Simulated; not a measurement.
Computed results, one entry a study.

```
Lattice dynamics of CdS (Greenockite, P6_3mc)
1.0
     4.19692    0.00000    0.00000
    -2.09846    3.63464    0.00000
     0.00000    0.00000    6.82934
Cd S
2 2
Direct
  0.33333 0.66667 0.99921
  0.66667 0.33333 0.49921
  0.33333 0.66667 0.37579
  0.66667 0.33333 0.87579
# method: DFT PBE, scalar-relativistic, plane waves, PAW; PAW set soft_1
# program: unnamed code
# settings of one run: cutoff 420 eV, 9×9×4 k-mesh, fixed occupations, PAW set soft 1
# cost: 3 runs, 4.7 min in all on 4 threads of Intel Xeon at 2.50GHz (Skylake/Cascade Lake), shared host (the runs of this entry)
# notes: The database entry behind the starting cell differs from later determinations by our own check (about 0.35 % long). The program’s warnings: field response mesh resolution. With the field response the log warns that the k mesh is coarse for the force constants too, so the frequencies may not be converged. These are harmonic frequencies at zero temperature: anharmonic shifts, linewidths and thermal expansion are left out.
# space group after relaxation (within 0.01 Å): P6_3mc
# volume per atom: 26.0 Å³
# gap on the k-mesh: 1.11 eV
# highest optical mode at the zone centre (no LO-TO term): 280 cm⁻¹
# top of the zone-centre spectrum with the field: 280 cm⁻¹
# lowest optical zone-centre mode: 43.4 cm⁻¹
# mean high-frequency dielectric constant: 6.10
# mean static dielectric constant: 10.0
# largest Born charge (third of the trace): 2.21 e
# imaginary modes at Γ (the only wavevector solved): none
```

[Logs are printed without paths, hosts, clocks, repeated set-up lines and the standing remarks that a program may print on its own settings, such as how far it seeks lower states.]

[Hosts, paths, dates, database ids (printed as entryN), source tags and the programs' standing remarks are cut or masked in the printed files.]
